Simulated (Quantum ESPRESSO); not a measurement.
# MoSe2: band edges against volume, part 2 of 4

How do the gap and the masses of MoSe2 follow its volume? The cell was relaxed beforehand at this level; its volume lies 0.3 % over that of the starting entry.

Quantum ESPRESSO 7.5; DFT PBEsol, scalar-relativistic, plane waves, GBRV ultrasoft pseudopotentials.

So far, gap (eV): step 4 (band edges, V/V0 = 1) 0.874; step 6 (cell volume -2.0 %) 0.787.

The database entry behind the starting cell has ideal inner coordinates that were not refined, so it need not match the best structure at ambient conditions.

## Step 8: Band edges, V/V0 = 1.02

bands.in reads:

```
 &control
  verbosity = 'high'
    calculation='bands',
    prefix='x',
    outdir='./tmp',
    pseudo_dir='./pseudo',
 /
 &system
  nbnd = 38
    ibrav=0,
    nat=6,
    ntyp=2,
    ecutwfc=40.0,
    ecutrho=240.0,
    occupations='smearing',
    smearing='gaussian',
    degauss=0.001,
 /
 &electrons
  diago_full_acc = .true.
  diago_thr_init = 1.0d-9
    conv_thr=1.0d-10,
    mixing_beta=0.7,
    electron_maxstep=100,
 /
  ATOMIC_SPECIES
 Mo     95.9500  Mo.upf
 Se     78.9710  Se.upf
CELL_PARAMETERS angstrom
     3.271897277    0.000000000    0.000000000
    -1.635948639    2.833546160    0.000000000
     0.000000000    0.000000000   13.331072925
ATOMIC_POSITIONS crystal
 Mo     0.333333333   0.666666667   0.250000000
 Mo     0.666666667   0.333333333   0.750000000
 Se     0.333333333   0.666666667   0.625196202
 Se     0.666666667   0.333333333   0.125196201
 Se     0.333333333   0.666666667   0.874803798
 Se     0.666666667   0.333333333   0.374803798
K_POINTS crystal
 159
  -0.366040467  0.183020234  0.000000000 1
  -0.345210922  0.172605461  0.000000000 1
  -0.366040467  0.201059149  0.000000000 1
  -0.366040467  0.183020234  0.084868246 1
  -0.351311755  0.188411317  0.000000000 1
  -0.351311755  0.162900438  0.000000000 1
  -0.351311755  0.175655877  0.060010912 1
  -0.351311755  0.175655877 -0.060010912 1
      [... 151 more points cut here ...]
```

Run with:

```sh
OMP_NUM_THREADS=1 mpirun -n 4 pw.x -nk 4 -in bands.in > bands.out
```

The log of the run:

```text
[banner, memory and clock lines left out]
Program PWSCF v.7.5

     Atomic positions and unit cell read from directory:
     ./tmp/x.save/
     Atomic positions from file used, from input discarded

     Message from routine setup:
     using ibrav=0 with symmetry is DISCOURAGED, use correct ibrav instead

     G-vector sticks info

     bravais-lattice index     =            0
     lattice parameter (alat)  =       6.2153  a.u.
     unit-cell volume          =     834.0492 (a.u.)^3
     number of atoms/cell      =            6
     number of atomic types    =            2
[...]
k =-0.3680 0.0209-0.0000 (  3565 PWs)   bands (ev):

[...]
13.5647  14.2076  17.4742  17.6688  18.1217  18.6425

          k =-0.3680 0.0000 0.0209 (  3563 PWs)   bands (ev):

[...]
13.5763  14.1992  17.5374  17.6667  18.1351  18.8262

     [... levels at further points cut ...]
          k = 0.3593 0.5562-0.0242 (  3571 PWs)   bands (ev):

[...]
5.6939   5.8104   6.3272   6.3497   6.5801   6.7025   7.6327   7.7529
     9.6592   9.8111  11.3539  11.3792  11.9234  12.7314  12.8410  12.9064
    14.1410  14.3617  15.7166  16.5798  16.6905  17.4056

     XML data file, pseudopotentials, collected wavefunctions
```

The job ended after 2.4 min (4 MPI ranks of Arm Neoverse V1, shared host; peak memory 0.11 GiB).

Principal masses from central differences at 0.008 and 0.03 1/Å; none where several bands meet, where no mass tensor could be fitted or where the gap at the point is too small for a parabola; 0.04 and 0.08 1/Å away from Γ, extrapolated to zero step, since the plane-wave count jumps with k. Band extrema:

```
      band     point      k1      k2  k3  valleys in the zone  degeneracy  E - E_VBM (eV)  direct gap there (eV)  m1 (m_e)  m2 (m_e)  m3 (m_e)  DOS mass of one valley (m_e)  conductivity mass (m_e)  non-parabolicity (1/eV)
conduction  Γ-K 0.55  -0.366   0.183   0                    6           1          0.9629                  1.895     0.481     0.513     0.711                          0.56                    0.552                        -
   valence         Γ       0       0   0                    1           1               0                  2.693      1.07      1.07      1.09                          1.08                     1.08                        -
   valence         K  0.3333  0.3333   0                    2           1         -0.1855                  1.499     0.627     0.627      1.69                         0.873                    0.794                        -
```

The gap is 0.963 eV, +89 meV against the first member of the series.

## Step 9: Cell, V/V0 = 0.96

The cell differs from the one that the last finished run ended in (a 3.272 → 3.223 Å, b 3.272 → 3.223 Å, c 13.331 → 12.929 Å).

relax.in reads:

```
 &control
    calculation='vc-relax',
    prefix='x',
    outdir='./tmp',
    pseudo_dir='./pseudo',
    tprnfor=.true.,
    tstress=.true.,
    forc_conv_thr=1.5d-04,
    etot_conv_thr=1.0d-06,
    nstep=40,
 /
 &system
    ibrav=0,
    nat=6,
    ntyp=2,
    ecutwfc=40.0,
    ecutrho=240.0,
    occupations='smearing',
    smearing='gaussian',
    degauss=0.001,
 /
 &electrons
    conv_thr=1.0d-10,
    mixing_beta=0.7,
    electron_maxstep=100,
 /
 &ions
 /
 &cell
    press_conv_thr=0.1,
    cell_dofree='shape',
 /
ATOMIC_SPECIES
 Mo     95.9500  Mo.upf
 Se     78.9710  Se.upf
CELL_PARAMETERS angstrom
     3.223178928    0.000000000    0.000000000
    -1.611589464    2.791354833    0.000000000
     0.000000000    0.000000000   12.929051217
ATOMIC_POSITIONS crystal
 Mo     0.333333333   0.666666667   0.250000000
 Mo     0.666666667   0.333333333   0.750000000
 Se     0.333333333   0.666666667   0.622993862
 Se     0.666666667   0.333333333   0.122993861
 Se     0.333333333   0.666666667   0.877006138
 Se     0.666666667   0.333333333   0.377006138
K_POINTS automatic
 9 9 2 0 0 0
```

Run with:

```sh
OMP_NUM_THREADS=1 mpirun -n 4 pw.x -nk 4 -in relax.in > relax.out
```

The log of the run:

```text
[banner, memory and clock lines left out]
Program PWSCF v.7.5

     Message from routine setup:
     using ibrav=0 with symmetry is DISCOURAGED, use correct ibrav instead

     G-vector sticks info

     bravais-lattice index     =            0
     lattice parameter (alat)  =       6.0909  a.u.
     unit-cell volume          =     784.9875 (a.u.)^3
     number of atoms/cell      =            6
     number of atomic types    =            2
[...]
atom    6 type  2   force =    -0.00000000    0.00000000    0.00001127

     Total force =     0.000023     Total SCF correction =     0.000001

     Computing stress (Cartesian axis) and pressure

          total   stress  (Ry/bohr**3)                   (kbar)     P=       14.63
[...]
0.00000000   0.00009923   0.00000000            0.00       14.60        0.00
   0.00000000   0.00000000   0.00009999            0.00        0.00       14.71

     XML data file, charge density, pseudopotentials, collected wavefunctions
[key lines of the parts left out:]
!    total energy              =    -452.21072198 Ry
the Fermi energy is    11.4380 ev
convergence has been achieved in  12 iterations
```

Run time: 2.7 min. Hardware: 4 MPI ranks; peak memory 0.14 GiB.

The steps of the relaxation:

```
step  energy less that of the first step (eV)  largest force (eV/Å)  volume (Å³)
   1                                   0.0000                0.6783       116.32
   2                                  -0.0301                0.3963       116.32
   3                                  -0.0475                0.1382       116.32
   4                                  -0.0559                0.0225       116.32
   5                                  -0.0618                0.0900       116.32
   6                                  -0.0657                0.0743       116.32
   7                                  -0.0664                0.0238       116.32
   8                                  -0.0665                0.0016       116.32
   9                                  -0.0665                0.0000       116.32
  10                                  -0.0664                0.0003       116.32
```

```
conventional cell, symmetrised  before   after  change
                         a (Å)   3.223   3.252  +0.9 %
                         b (Å)   3.223   3.252  +0.9 %
                         c (Å)  12.929  12.703  -1.7 %
              volume (Å³/atom)   19.39   19.39  -0.0 %
```

The atoms that moved most (Å, as changes of fractional coordinates times the final cell):

```
atom     dx     dy      dz  length
 Se3  0.000  0.000  -0.054   0.054
 Se5  0.000  0.000   0.054   0.054
 Se6  0.000  0.000   0.054   0.054
 Se4  0.000  0.000  -0.054   0.054
```

The pressure is 1.46 GPa.

The cell shrank by 0.0 % in volume. First to last step the energy falls by 0.066 eV; the largest move, 0.05 Å, is that of Se3 and 3 other atoms alike.

## Step 10: Band edges, V/V0 = 0.96

bands.in reads:

```
 &control
  verbosity = 'high'
    calculation='bands',
    prefix='x',
    outdir='./tmp',
    pseudo_dir='./pseudo',
 /
 &system
  nbnd = 38
    ibrav=0,
    nat=6,
    ntyp=2,
    ecutwfc=40.0,
    ecutrho=240.0,
    occupations='smearing',
    smearing='gaussian',
    degauss=0.001,
 /
 &electrons
  diago_full_acc = .true.
  diago_thr_init = 1.0d-9
    conv_thr=1.0d-10,
    mixing_beta=0.7,
    electron_maxstep=100,
 /
  ATOMIC_SPECIES
 Mo     95.9500  Mo.upf
 Se     78.9710  Se.upf
CELL_PARAMETERS angstrom
     3.251744334    0.000000000    0.000000000
    -1.625872167    2.816093201    0.000000000
     0.000000000    0.000000000   12.702894806
ATOMIC_POSITIONS crystal
 Mo     0.333333333   0.666666667   0.250000000
 Mo     0.666666667   0.333333333   0.750000000
 Se     0.333333333   0.666666667   0.618780563
 Se     0.666666667   0.333333333   0.118780562
 Se     0.333333333   0.666666667   0.881219437
 Se     0.666666667   0.333333333   0.381219437
K_POINTS crystal
 106
  -0.369632879  0.184816439  0.000000000 1
  -0.348931632  0.174465816  0.000000000 1
  -0.369632879  0.202744246  0.000000000 1
  -0.369632879  0.184816439  0.080869140 1
  -0.354994887  0.190174317  0.000000000 1
  -0.354994887  0.164820570  0.000000000 1
  -0.354994887  0.177497443  0.057183117 1
  -0.354994887  0.177497443 -0.057183117 1
      [... 98 more points cut here ...]
```

Run with:

```sh
OMP_NUM_THREADS=1 mpirun -n 4 pw.x -nk 4 -in bands.in > bands.out
```

The log of the run:

```text
[banner, memory and clock lines left out]
Program PWSCF v.7.5

     Atomic positions and unit cell read from directory:
     ./tmp/x.save/
     Atomic positions from file used, from input discarded

     Message from routine setup:
     using ibrav=0 with symmetry is DISCOURAGED, use correct ibrav instead

     G-vector sticks info

     bravais-lattice index     =            0
     lattice parameter (alat)  =       6.0909  a.u.
     unit-cell volume          =     784.9875 (a.u.)^3
     number of atoms/cell      =            6
     number of atomic types    =            2
[...]
k =-0.3664 0.0205-0.0000 (  3355 PWs)   bands (ev):

[...]
14.4589  15.3849  18.2938  18.8111  19.4202  19.6922

          k =-0.3664-0.0000 0.0205 (  3349 PWs)   bands (ev):

[...]
14.4756  15.3733  18.3476  18.7815  19.4765  19.8034

     [... levels at further points cut ...]
          k = 0.0089-0.0089-0.0089 (  3358 PWs)   bands (ev):

[...]
8.5791   8.5920   8.5985   9.5830   9.5904   9.6498   9.6528   9.8489
    10.4477  11.1378  13.6850  13.6927  13.7696  13.7791  13.8532  13.8553
    14.1023  14.1110  16.5661  17.0320  19.0681  19.6988

     XML data file, pseudopotentials, collected wavefunctions
```

Run time: 88 s. Hardware: 4 MPI ranks; peak memory 0.12 GiB.

Principal masses from central differences at 0.008 and 0.03 1/Å; none where several bands meet, where no mass tensor could be fitted or where the gap at the point is too small for a parabola; 0.04 and 0.08 1/Å away from Γ, extrapolated to zero step, since the plane-wave count jumps with k. Band extrema:

```
      band     point       k1      k2  k3  valleys in the zone  degeneracy  E - E_VBM (eV)  direct gap there (eV)  m1 (m_e)  m2 (m_e)  m3 (m_e)  DOS mass of one valley (m_e)  conductivity mass (m_e)  non-parabolicity (1/eV)
conduction  Γ-K 0.55  -0.3696  0.1848   0                    6           1          0.7008                   1.77     0.438     0.439     0.629                         0.495                    0.488                        -
   valence         Γ        0       0   0                    1           1               0                  2.549     0.773     0.773      1.52                         0.968                    0.924                        -
```

The gap is 0.701 eV, -174 meV against the first member of the series.

## Step 11: Cell, V/V0 = 1.04

The cell differs from the one that the last finished run ended in (a 3.252 → 3.310 Å, b 3.252 → 3.310 Å, c 12.703 → 13.279 Å).

relax.in: that of step 9 with these lines changed.

```diff
@@ -36,5 +36,5 @@
 CELL_PARAMETERS angstrom
-     3.223178928    0.000000000    0.000000000
-    -1.611589464    2.791354833    0.000000000
-     0.000000000    0.000000000   12.929051217
+     3.310333766    0.000000000    0.000000000
+    -1.655166883    2.866833136    0.000000000
+     0.000000000    0.000000000   13.278653080
 ATOMIC_POSITIONS crystal
```

Run with:

```sh
OMP_NUM_THREADS=1 mpirun -n 4 pw.x -nk 4 -in relax.in > relax.out
```

The log of the run:

```text
[banner, memory and clock lines left out]
Program PWSCF v.7.5

     Message from routine setup:
     using ibrav=0 with symmetry is DISCOURAGED, use correct ibrav instead

     G-vector sticks info

     bravais-lattice index     =            0
     lattice parameter (alat)  =       6.2556  a.u.
     unit-cell volume          =     850.4031 (a.u.)^3
     number of atoms/cell      =            6
     number of atomic types    =            2
[...]
Total force =     0.000009     Total SCF correction =     0.000002
     SCF correction compared to forces is large: reduce conv_thr to get better values

     Computing stress (Cartesian axis) and pressure

          total   stress  (Ry/bohr**3)                   (kbar)     P=       -6.22
[...]
-0.00000000  -0.00004198  -0.00000000           -0.00       -6.17       -0.00
   0.00000000  -0.00000000  -0.00004282            0.00       -0.00       -6.30

     XML data file, charge density, pseudopotentials, collected wavefunctions
[key lines of the parts left out:]
!    total energy              =    -452.21156708 Ry
the Fermi energy is    10.1159 ev
convergence has been achieved in  12 iterations
```

Elapsed: 3.1 min, on 4 MPI ranks; peak memory 0.14 GiB.

The pressure is -0.62 GPa.

## Step 12: Band edges, V/V0 = 1.04

bands.in reads:

```
 &control
  verbosity = 'high'
    calculation='bands',
    prefix='x',
    outdir='./tmp',
    pseudo_dir='./pseudo',
 /
 &system
  nbnd = 38
    ibrav=0,
    nat=6,
    ntyp=2,
    ecutwfc=40.0,
    ecutrho=240.0,
    occupations='smearing',
    smearing='gaussian',
    degauss=0.001,
 /
 &electrons
  diago_full_acc = .true.
  diago_thr_init = 1.0d-9
    conv_thr=1.0d-10,
    mixing_beta=0.7,
    electron_maxstep=100,
 /
  ATOMIC_SPECIES
 Mo     95.9500  Mo.upf
 Se     78.9710  Se.upf
CELL_PARAMETERS angstrom
     3.274456706    0.000000000    0.000000000
    -1.637228353    2.835762691    0.000000000
     0.000000000    0.000000000   13.571226135
ATOMIC_POSITIONS crystal
 Mo     0.333333333   0.666666667   0.250000000
 Mo     0.666666667   0.333333333   0.750000000
 Se     0.333333333   0.666666667   0.627446844
 Se     0.666666667   0.333333333   0.127446843
 Se     0.333333333   0.666666667   0.872553156
 Se     0.666666667   0.333333333   0.372553156
K_POINTS crystal
 212
  -0.364501481  0.182250740  0.000000000 1
  -0.343655642  0.171827821  0.000000000 1
  -0.364501481  0.200303766  0.000000000 1
  -0.364501481  0.182250740  0.086397109 1
  -0.349761247  0.187646040  0.000000000 1
  -0.349761247  0.162115206  0.000000000 1
  -0.349761247  0.174880623  0.061091982 1
  -0.349761247  0.174880623 -0.061091982 1
      [... 204 more points cut here ...]
```

Run with:

```sh
OMP_NUM_THREADS=1 mpirun -n 4 pw.x -nk 4 -in bands.in > bands.out
```

The log of the run:

```text
[banner, memory and clock lines left out]
Program PWSCF v.7.5

     Atomic positions and unit cell read from directory:
     ./tmp/x.save/
     Atomic positions from file used, from input discarded

     Message from routine setup:
     using ibrav=0 with symmetry is DISCOURAGED, use correct ibrav instead

     G-vector sticks info

     bravais-lattice index     =            0
     lattice parameter (alat)  =       6.2556  a.u.
     unit-cell volume          =     850.4031 (a.u.)^3
     number of atoms/cell      =            6
     number of atomic types    =            2
[...]
k =-0.3685 0.0211 0.0000 (  3639 PWs)   bands (ev):

[...]
13.2969  13.8593  17.1916  17.2891  17.8061  18.2365

          k =-0.3685-0.0000 0.0211 (  3636 PWs)   bands (ev):

[...]
13.3073  13.8519  17.2449  17.3073  17.8078  18.3193

     [... levels at further points cut ...]
          k = 0.3613 0.5593-0.0243 (  3630 PWs)   bands (ev):

[...]
5.4283   5.5192   6.0456   6.0651   6.3252   6.4370   7.3336   7.4362
     9.3820   9.5081  11.0559  11.0776  11.6965  12.3931  12.5563  12.6173
    13.8548  14.0571  15.4634  16.2406  16.3626  17.0299

     XML data file, pseudopotentials, collected wavefunctions
```

Wall time 3 min (4 MPI ranks); peak memory 0.12 GiB.

Principal masses from central differences at 0.008 and 0.03 1/Å; none where several bands meet, where no mass tensor could be fitted or where the gap at the point is too small for a parabola; 0.04 and 0.08 1/Å away from Γ, extrapolated to zero step, since the plane-wave count jumps with k. Band extrema:

```
      band     point       k1      k2  k3  valleys in the zone  degeneracy  E - E_VBM (eV)  direct gap there (eV)  m1 (m_e)  m2 (m_e)  m3 (m_e)  DOS mass of one valley (m_e)  conductivity mass (m_e)  non-parabolicity (1/eV)
conduction  Γ-K 0.55  -0.3645  0.1823   0                    6           1           1.052                  1.933     0.494     0.542     0.736                         0.582                    0.574                        -
   valence         Γ        0       0   0                    1           1               0                  2.751      1.01      1.21      1.21                          1.14                     1.14                        -
conduction         K   0.3333  0.3333   0                    2           2           1.362                  1.503         -         -         -                             -                        -                        -
   valence         K   0.3333  0.3333   0                    2           1         -0.1404                  1.503     0.627     0.627      2.05                          0.93                    0.816                        -
```

The gap is 1.052 eV, +178 meV against the first member of the series.

## Step 13: Cell, V/V0 = 0.94

The cell differs from the one that the last finished run ended in (a 3.274 → 3.201 Å, b 3.274 → 3.201 Å, c 13.571 → 12.839 Å).

relax.in: that of step 11 with these lines changed.

```diff
@@ -36,5 +36,5 @@
 CELL_PARAMETERS angstrom
-     3.310333766    0.000000000    0.000000000
-    -1.655166883    2.866833136    0.000000000
-     0.000000000    0.000000000   13.278653080
+     3.200638478    0.000000000    0.000000000
+    -1.600319239    2.771834230    0.000000000
+     0.000000000    0.000000000   12.838635313
 ATOMIC_POSITIONS crystal
```

Run with:

```sh
OMP_NUM_THREADS=1 mpirun -n 4 pw.x -nk 4 -in relax.in > relax.out
```

The log of the run:

```text
[banner, memory and clock lines left out]
Program PWSCF v.7.5

     Message from routine setup:
     using ibrav=0 with symmetry is DISCOURAGED, use correct ibrav instead

     G-vector sticks info

     bravais-lattice index     =            0
     lattice parameter (alat)  =       6.0483  a.u.
     unit-cell volume          =     768.6336 (a.u.)^3
     number of atoms/cell      =            6
     number of atomic types    =            2
[...]
atom    6 type  2   force =    -0.00000000    0.00000000   -0.00001398

     Total force =     0.000028     Total SCF correction =     0.000002

     Computing stress (Cartesian axis) and pressure

          total   stress  (Ry/bohr**3)                   (kbar)     P=       26.06
[...]
-0.00000000   0.00017673   0.00000000           -0.00       26.00        0.00
   0.00000000   0.00000000   0.00017791            0.00        0.00       26.17

     XML data file, charge density, pseudopotentials, collected wavefunctions
[key lines of the parts left out:]
!    total energy              =    -452.20841682 Ry
the Fermi energy is    11.8192 ev
convergence has been achieved in  12 iterations
```

It took 2.6 min on 4 MPI ranks; peak memory 0.12 GiB; 10 min of CPU time.

The pressure is 2.61 GPa.

(Part 2 of 4 ends here.)

[Launcher and loader lines and one remark on files are left out of these logs.]

[Logs are printed without paths, hosts, clocks, repeated set-up lines and the standing remarks that a program may print on its own settings, such as how far it seeks lower states.]

[Hosts, paths, dates, database ids (printed as entryN), source tags and the programs' standing remarks are cut or masked in the printed files.]
